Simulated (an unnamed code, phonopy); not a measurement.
**Grüneisen parameters and expansion of Rh (Rhodium, Fm-3m)**

Symmetry: Fm-3m, No. 225, cubic system. Conventional cell: a = 3.780 Å, b = 3.780 Å, c = 3.780 Å, α = 90.00°, β = 90.00°, γ = 90.00°. Rh has 12 Rh at 2.67 Å nearest.

| Property | Result |
| --- | --- |
| method | DFT PBEsol, scalar-relativistic, plane waves, PAW |
| program | unnamed code and phonopy 4.10.0 |
| settings of one run | cutoff 420 eV, 20×20×20 k-mesh, Methfessel-Paxton occupations, smearing width 0.2 eV, 4×4×4 q-mesh |
| cost | 14 runs, 15 min in all on 4 threads of Arm Neoverse V1, shared host (the runs of this entry) |
| notes | The database entry behind the starting cell differs from later determinations by our own check (an axis about 0.2 % short against later determinations). The fit leaves out the electrons’ free energy, which adds to C_P and to the expansion of a metal at high temperature. |
| volume expansion coefficient at 300 K | 23.61 1e-6/K |
| isothermal bulk modulus at 300 K | 283.1 GPa |
| C_P at 300 K | 23.85 J/mol-atom/K |
| Grüneisen parameter at 300 K | 2.337 |
| mean mode Grüneisen parameter at 300 K | 2.31 |

Near room temperature Rhodium expands by 23.6 × 10⁻⁶/K in volume by PBEsol, with C_P = 23.9 J/(mol K) per mole of atoms and B_T = 283 GPa. The q-mesh is coarse, and the expansion can converge slowly with it.

[Hosts, paths, dates, database ids (printed as entryN), source tags and the programs' standing remarks are cut or masked in the printed files.]

[A step with changed settings may run another functional than the one named; its input shows which.]
